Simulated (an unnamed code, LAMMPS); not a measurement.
# Settings and their price: liquid (Li,Cs,Rb)F at 1200 K (138 atoms)

Density of this cell: 2.74 g/cm³. The cell holds 138 atoms: 24 Li, 15 Cs, 30 Rb and 69 F. Its edges and angles: a = 15.404 Å, b = 15.404 Å, c = 15.404 Å, α = 90.0°, β = 90.0°, γ = 90.0°. 138 atoms (24 Li, 15 Cs, 30 Rb, 69 F) placed at random at 2.74 g/cm³, melted at 1800 K for 10 ps at fixed volume with the Lennard-Jones and Coulomb ion parameters for SPC/E (Joung and Cheatham, J. Phys. Chem. B 112, 9020 (2008)), full charges. Snapshot at the end of a hold of 20 ps at 1200 K and fixed volume.

Geometry: as in the input.

Reference run: Kohn-Sham DFT, PBE, PAW (set soft_1), plane waves (unnamed code), cutoff 420 eV, Γ point, fixed occupations.

```
r.m.s. force component                           : 0.3826 eV/Å
pressure                                         : -2.056 GPa
gap (highest filled to lowest empty level) : 3.314 eV
SCF cycles                                       : 19
time                                             : 3.5 s on 1 × NVIDIA GB200 with 32 threads of Arm Neoverse V2, shared host
```

Q: Estimate how much each variant changes the results, and its time and memory.
- functional HSE06
- functional r2SCAN (500 eV)
- functional LDA
- functional HSE06, support functions
- functional PBE0
- functional PBEsol
- functional B3LYP
- crystal.symmetry.detect = false

Each row is set against the plane-wave reference (Kohn-Sham DFT, PBE, PAW (set soft_1), plane waves; r.m.s. force component 0.383 eV/Å). Times are for 1 × NVIDIA GB200 with 32 threads of Arm Neoverse V2, shared host. The reference's time includes grids, which some other runs skip.

| run | Δ force, r.m.s. (meV/Å) | share of r.m.s. force (%) | Δ pressure (GPa) | Δ gap (eV) | cycles | time | host memory (GiB) |
| --- | --- | --- | --- | --- | --- | --- | --- |
| reference | - | - | - | - | 19 | 3.5 s | 1.8 |
| functional HSE06 | 32.0 | 8.37 | -0.507 | 1.73 | 30 | 42 s | 14 |
| functional r2SCAN (500 eV) | 28.6 | 7.48 | -0.893 | 0.684 | 16 | 5 s | 2.4 |
| functional LDA | 96.6 | 25.2 | -2.41 | -0.148 | 19 | 3.1 s | 1.7 |
| functional HSE06, support functions | 32.3 | 8.45 | -0.513 | 1.73 | 26 | 30 s | 3.7 |
| functional PBE0 | 32.6 | 8.51 | -0.528 | 2.50 | 28 | 42 s | 14 |
| functional PBEsol | 51.2 | 13.4 | -0.948 | 0.0403 | 19 | 4.1 s | 1.7 |
| functional B3LYP | 38.5 | 10.1 | -0.126 | 2.04 | 26 | 40 s | 15 |
| crystal.symmetry.detect = false | 0 | 0 | 0 | 0 | 19 | 3.9 s | 1.7 |

Among the changes of functional, dispersion, potentials or spin set against this reference that can be judged, functional B3LYP moves the forces most, by 38 meV/Å r.m.s. (10 %). Left aside here: functional LDA (97 meV/Å), functional HSE06, support functions (32 meV/Å) and functional PBEsol (51 meV/Å). The setting crystal.symmetry.detect = false changes forces by 0 meV/Å r.m.s. The gap changes by +1.73 eV with HSE06. 

[Logs are printed without paths, hosts, clocks, repeated set-up lines and the standing remarks that a program may print on its own settings, such as how far it seeks lower states.]

[Hosts, paths, dates, database ids (printed as entryN), source tags and the programs' standing remarks are cut or masked in the printed files.]
